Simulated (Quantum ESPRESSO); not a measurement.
# Angle-resolved view of the (001) face of hcp Zn (6-atom slab), part 3 of 6

How far below the vacuum do the levels of the (001) face of hcp Zn (6-atom slab) lie, and where along the normal do they sit?

Quantum ESPRESSO 7.5; DFT, PBEsol, plane waves, ultrasoft GBRV pseudopotentials, scalar-relativistic.

So far. Step 2 (The crystal that the slab is cut from): The run ends at a pressure of -5.38 GPa.

### Step 4. Self-consistent run

The self-consistent run comes first.

Input file scf.in:

```
&control
  calculation = 'scf'
  prefix = 'pes'
  outdir = './tmp'
  pseudo_dir = './pp'
  tprnfor = .true.
/
&system
  ibrav = 0
  nat = 6
  ntyp = 1
  ecutwfc = 40.0
  ecutrho = 200.0
  occupations = 'smearing'
  nbnd = 68
  smearing = 'fd'
  degauss = 0.00367
/
&electrons
  conv_thr = 3.6e-08
  mixing_beta = 0.3
  electron_maxstep = 120
  mixing_mode = 'local-TF'
/
ATOMIC_SPECIES
Zn 65.3800 zn_pbesol_v1.uspp.F.UPF
CELL_PARAMETERS angstrom
 2.670000120 0.000000000 0.000000000
 -1.335000060 2.312286850 0.000000000
 0.000000000 0.000000000 25.415002210
ATOMIC_POSITIONS crystal
Zn 0.333333330 0.666666670 0.733498320
Zn 0.666666670 0.333333330 0.640074750
Zn 0.333333330 0.666666670 0.548849100
Zn 0.666666670 0.333333330 0.451150900
Zn 0.333333330 0.666666670 0.359925250
Zn 0.666666670 0.333333330 0.266501680
K_POINTS automatic
18 18 1 0 0 0
```

Launch:

```sh
$ OMP_NUM_THREADS=1 mpirun -n 4 pw.x -nk 4 -in scf.in > scf.out
```

The log of the run:

```text
[banner, memory and clock lines left out]
Program PWSCF v.7.5 starts

          URL

     Message from routine setup:
     using ibrav=0 with symmetry is DISCOURAGED, use correct ibrav instead

     G-vector sticks info

     bravais-lattice index     =            0
     lattice parameter (alat)  =       5.0456  a.u.
     unit-cell volume          =    1058.8629 (a.u.)^3
     number of atoms/cell      =            6
     number of atomic types    =            1
     number of electrons       =       120.00
     number of Kohn-Sham states=           68
     kinetic-energy cutoff     =      40.0000  Ry
     charge density cutoff     =     200.0000  Ry
     scf convergence threshold =      3.6E-08
     mixing beta               =       0.3000
     number of iterations used =            8  local-TF  mixing
     Exchange-correlation= SLA  PW   PSX  PSC
                           (   1   4  10   8   0   0   0)

     celldm(1)=   5.045569  celldm(2)=   0.000000  celldm(3)=   0.000000
     celldm(4)=   0.000000  celldm(5)=   0.000000  celldm(6)=   0.000000

     crystal axes: (cart. coord. in units of alat)
               a(1) = (   1.000000   0.000000   0.000000 )
               a(2) = (  -0.500000   0.866025   0.000000 )
               a(3) = (   0.000000   0.000000   9.518727 )

     reciprocal axes: (cart. coord. in units 2 pi/alat)
               b(1) = (  1.000000  0.577351 -0.000000 )
               b(2) = (  0.000000  1.154701  0.000000 )
               b(3) = (  0.000000 -0.000000  0.105056 )

     PseudoPot. # 1 for Zn read from file:
     ./pp/zn_pbesol_v1.uspp.F.UPF
     Pseudo is Ultrasoft, Zval = 20.0
     Generated by new atomic code, or converted to UPF format
     Using radial grid of  943 points,  6 beta functions with:
                l(1) =   0
                l(2) =   0
                l(3) =   1
                l(4) =   1
                l(5) =   2
                l(6) =   2
     Q(r) pseudized with  8 coefficients,  rinner =    1.100   1.100   1.100
                                                       1.100   1.100

     atomic species   valence    mass     pseudopotential
     Zn               20.00    65.38000     Zn( 1.00)

     12 Sym. Ops., with inversion, found

   Cartesian axes

     site n.     atom                  positions (alat units)
         1        Zn     tau(   1) = (  -0.0000000   0.5773500   6.9819703  )
         2        Zn     tau(   2) = (   0.5000000   0.2886750   6.0926968  )
         3        Zn     tau(   3) = (  -0.0000000   0.5773500   5.2243447  )
         4        Zn     tau(   4) = (   0.5000000   0.2886750   4.2943822  )
         5        Zn     tau(   5) = (  -0.0000000   0.5773500   3.4260302  )
         6        Zn     tau(   6) = (   0.5000000   0.2886750   2.5367567  )

     number of k points=    37  Fermi-Dirac smearing, width (Ry)=  0.0037
                       cart. coord. in units 2pi/alat
        k(    1) = (   0.0000000   0.0000000   0.0000000), wk =   0.0061728
        k(    2) = (   0.0000000   0.0641501   0.0000000), wk =   0.0370370
        k(    3) = (   0.0000000   0.1283001   0.0000000), wk =   0.0370370
        k(    4) = (   0.0000000   0.1924502   0.0000000), wk =   0.0370370
        k(    5) = (   0.0000000   0.2566002   0.0000000), wk =   0.0370370
        k(    6) = (   0.0000000   0.3207503   0.0000000), wk =   0.0370370
        k(    7) = (   0.0000000   0.3849004   0.0000000), wk =   0.0370370
        k(    8) = (   0.0000000   0.4490504   0.0000000), wk =   0.0370370
        k(    9) = (   0.0000000   0.5132005   0.0000000), wk =   0.0370370
        k(   10) = (   0.0000000  -0.5773505   0.0000000), wk =   0.0185185
        k(   11) = (   0.0555556   0.0962251   0.0000000), wk =   0.0370370
        k(   12) = (   0.0555556   0.1603751   0.0000000), wk =   0.0740741
        k(   13) = (   0.0555556   0.2245252   0.0000000), wk =   0.0740741
        k(   14) = (   0.0555556   0.2886753   0.0000000), wk =   0.0740741
        k(   15) = (   0.0555556   0.3528253   0.0000000), wk =   0.0740741
        k(   16) = (   0.0555556   0.4169754   0.0000000), wk =   0.0740741
[...]
k(   30) = (   0.1666667   0.5452755   0.0000000), wk =   0.0740741
        k(   31) = (   0.2222222   0.3849004   0.0000000), wk =   0.0370370
        k(   32) = (   0.2222222   0.4490504   0.0000000), wk =   0.0740741
        k(   33) = (   0.2222222   0.5132005   0.0000000), wk =   0.0740741
        k(   34) = (   0.2222222   0.5773505   0.0000000), wk =   0.0370370
        k(   35) = (   0.2777778   0.4811254   0.0000000), wk =   0.0370370
        k(   36) = (   0.2777778   0.5452755   0.0000000), wk =   0.0740741
        k(   37) = (   0.3333333   0.5773505   0.0000000), wk =   0.0123457

     Dense  grid:    50593 G-vectors     FFT dimensions: (  24,  24, 225)

     Smooth grid:    36187 G-vectors     FFT dimensions: (  24,  24, 200)

     Initial potential from superposition of free atoms

     starting charge     119.9992, renormalised to     120.0000

     negative rho (up, down):  5.965E-04 0.000E+00
     Starting wfcs are   78 randomized atomic wfcs

     per-process dynamical memory:    88.4 Mb

     Self-consistent Calculation

     iteration #  1     ecut=    40.00 Ry     beta= 0.30
     Davidson diagonalization with overlap
     ethr =  1.00E-02,  avg # of iterations =  3.8

     Threshold (ethr) on eigenvalues was too large:
     Diagonalizing with lowered threshold

     Davidson diagonalization with overlap
     ethr =  1.80E-04,  avg # of iterations =  3.4

     negative rho (up, down):  5.241E-04 0.000E+00

     total energy              =   -2767.42724387 Ry
     estimated scf accuracy    <       0.21639003 Ry

     iteration #  2     ecut=    40.00 Ry     beta= 0.30
     Davidson diagonalization with overlap
     ethr =  1.80E-04,  avg # of iterations =  1.0

     negative rho (up, down):  4.484E-04 0.000E+00

     total energy              =   -2767.40076954 Ry
     estimated scf accuracy    <       0.08634902 Ry

     iteration #  3     ecut=    40.00 Ry     beta= 0.30
     Davidson diagonalization with overlap
     ethr =  7.20E-05,  avg # of iterations =  2.4

     negative rho (up, down):  4.146E-04 0.000E+00

     total energy              =   -2767.41051407 Ry
     estimated scf accuracy    <       0.00843985 Ry

     iteration #  4     ecut=    40.00 Ry     beta= 0.30
     Davidson diagonalization with overlap
     ethr =  7.03E-06,  avg # of iterations =  3.9

     negative rho (up, down):  3.966E-04 0.000E+00

     total energy              =   -2767.41066578 Ry
[...]
End of self-consistent calculation

          k = 0.0000 0.0000 0.0000 (  4489 PWs)   bands (ev):

  -120.3213-120.3213-120.3144-120.3139-120.0588-120.0587 -74.6397 -74.6385
   -74.6280 -74.6233 -74.6155 -74.6155 -74.6155 -74.6155 -74.6091 -74.6091
   -74.6084 -74.6084 -74.3821 -74.3821 -74.3511 -74.3511 -74.3510 -74.3510
    -4.5490  -4.1335  -3.2801  -2.8008  -2.5855  -2.5791  -1.8914  -1.8233
    -1.7207  -1.7207  -1.7179  -1.7179  -1.6957  -1.6957  -1.6664  -1.6664
    -1.6204  -1.4374  -1.4374  -1.4350  -1.4350  -1.3229  -1.3229  -1.2652
    -1.2652  -1.1581  -1.1580  -1.1226  -1.1142  -1.1142  -0.9423  -0.9423
    -0.9423  -0.9423   0.1833   2.0123   3.3352   5.8074   8.1068   9.5804
     9.7334  11.3610  11.4874  13.9299

          k = 0.0000 0.0642 0.0000 (  4453 PWs)   bands (ev):

  -120.3212-120.3212-120.3143-120.3139-120.0587-120.0587 -74.6396 -74.6383
   -74.6280 -74.6233 -74.6163 -74.6163 -74.6157 -74.6157 -74.6099 -74.6093
   -74.6093 -74.6086 -74.3820 -74.3820 -74.3519 -74.3519 -74.3513 -74.3513
    -4.4587  -4.0453  -3.1992  -2.7401  -2.5407  -2.5324  -1.8862  -1.8207
    -1.7344  -1.7302  -1.7118  -1.7002  -1.6967  -1.6783  -1.6760  -1.6465
    -1.6311  -1.4570  -1.4452  -1.4214  -1.4170  -1.3444  -1.3271  -1.3012
    -1.2684  -1.2451  -1.1762  -1.1596  -1.1137  -1.0114  -0.9606  -0.9443
    -0.9443  -0.8941   0.2888   2.0872   3.4591   5.8957   8.1887   9.6649
     9.8203  11.4468  11.5732  14.0171

          k = 0.0000 0.1283 0.0000 (  4463 PWs)   bands (ev):

  -120.3210-120.3210-120.3141-120.3137-120.0584-120.0584 -74.6391 -74.6380
   -74.6279 -74.6234 -74.6187 -74.6186 -74.6164 -74.6164 -74.6123 -74.6116
   -74.6100 -74.6092 -74.3818 -74.3818 -74.3543 -74.3543 -74.3519 -74.3519
[...]
10.0810  11.7032  11.8299  14.2772

          k = 0.0000 0.1925 0.0000 (  4467 PWs)   bands (ev):

  -120.3207-120.3207-120.3137-120.3133-120.0581-120.0581 -74.6384 -74.6374
[...]
10.5147  12.1268  12.2551  14.7007

          k = 0.0000 0.2566 0.0000 (  4487 PWs)   bands (ev):

  -120.3202-120.3202-120.3133-120.3129-120.0577-120.0577 -74.6375 -74.6368
[...]
11.1197  12.7026  12.8375  13.7693

          k = 0.0000 0.3208 0.0000 (  4507 PWs)   bands (ev):

  -120.3198-120.3198-120.3128-120.3125-120.0572-120.0572 -74.6366 -74.6362
[...]
11.6313  11.8705  11.9007  12.7746

          k = 0.0000 0.3849 0.0000 (  4515 PWs)   bands (ev):

  -120.3194-120.3194-120.3124-120.3121-120.0568-120.0568 -74.6371 -74.6368
[...]
10.5625  11.0377  11.5009  12.7187

          k = 0.0000 0.4491 0.0000 (  4523 PWs)   bands (ev):

  -120.3190-120.3190-120.3120-120.3118-120.0565-120.0565 -74.6404 -74.6403
[...]
9.3724  10.1769  10.7952  12.3160

          k = 0.0000 0.5132 0.0000 (  4546 PWs)   bands (ev):

  -120.3188-120.3188-120.3118-120.3116-120.0563-120.0563 -74.6427 -74.6426
[...]
8.8460   9.7251  10.2595  11.7704

          k = 0.0000-0.5774 0.0000 (  4546 PWs)   bands (ev):

  -120.3187-120.3187-120.3117-120.3116-120.0562-120.0562 -74.6436 -74.6434
[...]
8.3811   9.1508  10.3871  12.1297

          k = 0.0556 0.0962 0.0000 (  4457 PWs)   bands (ev):

  -120.3211-120.3211-120.3141-120.3137-120.0585-120.0585 -74.6392 -74.6381
[...]
9.9941  11.6179  11.7444  14.1909

          k = 0.0556 0.1604 0.0000 (  4460 PWs)   bands (ev):

  -120.3208-120.3208-120.3139-120.3135-120.0582-120.0582 -74.6386 -74.6376
[...]
10.3413  11.9583  12.0857  14.5346

          k = 0.0556 0.2245 0.0000 (  4483 PWs)   bands (ev):

  -120.3204-120.3204-120.3135-120.3131-120.0579-120.0579 -74.6378 -74.6370
[...]
10.8610  12.4618  12.5924  15.0235

          k = 0.0556 0.2887 0.0000 (  4511 PWs)   bands (ev):

  -120.3200-120.3200-120.3130-120.3127-120.0574-120.0574 -74.6369 -74.6364
[...]
11.5494  12.6438  12.9626  13.2372

          k = 0.0556 0.3528 0.0000 (  4533 PWs)   bands (ev):

  -120.3195-120.3195-120.3126-120.3123-120.0570-120.0570 -74.6363 -74.6361
[...]
10.8731  11.7414  12.0330  12.4375

          k = 0.0556 0.4170 0.0000 (  4532 PWs)   bands (ev):

  -120.3192-120.3192-120.3122-120.3120-120.0566-120.0566 -74.6387 -74.6385
[...]
9.6854  10.6472  11.3087  12.4502

          k = 0.0556 0.4811 0.0000 (  4541 PWs)   bands (ev):

[...]
k = 0.1667 0.5453 0.0000 (  4548 PWs)   bands (ev):

  -120.3186-120.3186-120.3116-120.3114-120.0561-120.0561 -74.6412 -74.6411
[...]
8.7598  10.1759  10.7860  11.2383

          k = 0.2222 0.3849 0.0000 (  4561 PWs)   bands (ev):

  -120.3190-120.3190-120.3120-120.3118-120.0564-120.0564 -74.6374 -74.6373
[...]
10.5089  10.8269  11.4964  11.6325

          k = 0.2222 0.4491 0.0000 (  4553 PWs)   bands (ev):

  -120.3187-120.3187-120.3117-120.3116-120.0562-120.0562 -74.6387 -74.6386
[...]
9.7733  10.2180  10.4449  11.0947

          k = 0.2222 0.5132 0.0000 (  4539 PWs)   bands (ev):

  -120.3185-120.3185-120.3115-120.3114-120.0560-120.0560 -74.6395 -74.6394
[...]
9.4848   9.8639  10.0236  10.7295

          k = 0.2222 0.5774 0.0000 (  4537 PWs)   bands (ev):

  -120.3185-120.3185-120.3114-120.3114-120.0560-120.0560 -74.6397 -74.6396
[...]
9.3254   9.5343   9.8514  10.1240

          k = 0.2778 0.4811 0.0000 (  4539 PWs)   bands (ev):

  -120.3185-120.3185-120.3115-120.3114-120.0560-120.0560 -74.6385 -74.6385
[...]
9.1488   9.3396  10.0806  10.2451

          k = 0.2778 0.5453 0.0000 (  4549 PWs)   bands (ev):

  -120.3184-120.3184-120.3114-120.3113-120.0559-120.0559 -74.6379 -74.6378
[...]
5.6807   5.9762   6.4036   6.5199   7.5947   7.6464   7.9372   8.3876
     8.4387   9.1255   9.5929   9.8267

          k = 0.3333 0.5774 0.0000 (  4551 PWs)   bands (ev):

  -120.3184-120.3184-120.3113-120.3113-120.0559-120.0559 -74.6358 -74.6358
   -74.6353 -74.6352 -74.6342 -74.6342 -74.6287 -74.6275 -74.6275 -74.6274
   -74.6239 -74.6239 -74.3789 -74.3789 -74.3706 -74.3706 -74.3705 -74.3705
    -2.1083  -2.0292  -2.0145  -2.0145  -1.9663  -1.9662  -1.8287  -1.8287
    -1.8220  -1.8083  -1.8059  -1.7000  -1.7000  -1.5728  -1.5728  -1.5055
    -1.4587  -1.3891  -1.3636  -1.3636  -1.3597  -1.3550  -1.2195  -1.1846
    -1.1452  -1.1452  -1.0583  -1.0583  -0.9940  -0.9940   5.8481   5.8481
     6.0570   6.2108   6.2108   6.5463   7.0754   7.0754   7.5213   8.4328
     8.4566   8.4566   9.7287   9.7287

     the Fermi energy is     6.0188 ev

!    total energy              =   -2767.41070456 Ry
     estimated scf accuracy    <          9.9E-10 Ry
     smearing contrib. (-TS)   =      -0.00060915 Ry
     internal energy E=F+TS    =   -2767.41009541 Ry

     The total energy is F=E-TS. E is the sum of the following terms:
     one-electron contribution =  -15168.82932583 Ry
     hartree contribution      =    7594.61178276 Ry
     xc contribution           =    -250.24835619 Ry
     ewald contribution        =    5057.05580385 Ry

     convergence has been achieved in  12 iterations

     Forces acting on atoms (cartesian axes, Ry/au):

     atom    1 type  1   force =     0.00000000    0.00000000   -0.00099816
     atom    2 type  1   force =     0.00000000    0.00000000    0.00069705
     atom    3 type  1   force =    -0.00000000   -0.00000000   -0.00973848
     atom    4 type  1   force =     0.00000000    0.00000000    0.00973848
     atom    5 type  1   force =     0.00000000   -0.00000000   -0.00069705
     atom    6 type  1   force =     0.00000000    0.00000000    0.00099816

     Total force =     0.013879     Total SCF correction =     0.000199

     XML data file, charge density, pseudopotentials, collected wavefunctions

                                        0.00s GPU  (     457 calls)
```

Wall time 2.9 min (4 MPI ranks of Intel Xeon at 2.50GHz (Skylake/Cascade Lake), shared host); 11 min of CPU time.

This step gave:

```yaml
free_energy: -37652.5408 eV
fermi_energy: 6.019 eV
```

### Step 5. Planar potential and vacuum level

pp.x writes the bare plus Hartree potential and average.x takes its planar mean, whose flat part in the vacuum is the vacuum level.

Input file pp.in:

```
&inputpp
  prefix = 'pes'
  outdir = './tmp'
  filplot = 'v.dat'
  plot_num = 11
/
```

Input file average.in:

```
1
v.dat
1.0
400
3
3.779
```

Launch:

```sh
$ OMP_NUM_THREADS=1 pp.x -in pp.in > pp.out
$ OMP_NUM_THREADS=1 average.x < average.in > average.out
```

The log of the run:

```text
[banner, memory and clock lines left out]
Program POST-PROC v.7.5 starts

          URL

     ./tmp/pes.save/

     IMPORTANT: XC functional enforced from input :
     Exchange-correlation= PBESOL
                           (   1   4  10   8   0   0   0)
     Any further DFT definition will be discarded
     Please, verify this is what you really want

     G-vector sticks info

     negative rho (up, down):  4.926E-04 0.000E+00

     Calling punch_plot, plot_num =  11
     Writing data to file  v.dat
     Message from routine chdens:
     namelist plot not found or invalid, exiting
```

Wall time 4 s (1 MPI rank).

This step gave:

```
work function, upper face : 4.206 eV
work function, lower face : 4.206 eV
```

From the Fermi level. Table of planar mean, electrostatic potential by z:

| z (Å) | planar mean, electrostatic potential (eV) |
| --- | --- |
| 0.0 | 4.21 |
| 0.5 | 4.21 |
| 1.0 | 4.21 |
| 1.5 | 4.21 |
| 2.0 | 4.21 |
| 2.5 | 4.20 |
| 3.0 | 4.20 |
| 3.5 | 4.20 |
| 4.0 | 4.17 |
| 4.5 | 4.09 |
| 5.0 | 3.76 |
| 5.5 | 2.54 |
| 6.0 | -2.02 |
| 6.5 | -12.7 |
| 7.0 | -13.5 |
| 7.5 | -3.33 |
| 8.0 | 0.357 |
| 8.5 | -4.96 |
| 9.0 | -14.5 |
| 9.5 | -11.7 |
| 10.0 | -1.61 |
| 10.5 | -0.555 |
| 11.0 | -9.23 |
| 11.5 | -15.2 |
| 12.0 | -7.60 |
| 12.5 | 0.308 |
| 13.0 | -0.284 |
| 13.5 | -9.58 |
| 14.0 | -15.1 |
| 14.5 | -7.26 |
| 15.0 | -0.140 |
| 15.5 | -2.79 |
| 16.0 | -13.2 |
| 16.5 | -13.6 |
| 17.0 | -3.23 |
| 17.5 | 0.333 |
| 18.0 | -5.07 |
| 18.5 | -14.4 |
| 19.0 | -11.2 |
| 19.5 | -0.688 |
| 20.0 | 2.87 |
| 20.5 | 3.85 |
| 21.0 | 4.11 |
| 21.5 | 4.18 |
| 22.0 | 4.20 |
| 22.5 | 4.20 |
| 23.0 | 4.21 |
| 23.5 | 4.21 |
| 24.0 | 4.21 |
| 24.5 | 4.21 |
| 25.0 | 4.21 |

(Part 3 of 6 ends here.)

[Logs are printed without paths, hosts, clocks, repeated set-up lines and the standing remarks that a program may print on its own settings, such as how far it seeks lower states.]

[Hosts, paths, dates, database ids (printed as entryN), source tags and the programs' standing remarks are cut or masked in the printed files.]

[Maps of the electrostatic potential energy from the unnamed code leave out the sawtooth potential of an applied field or a dipole correction, so their vacuum need not be flat; work functions include it.]
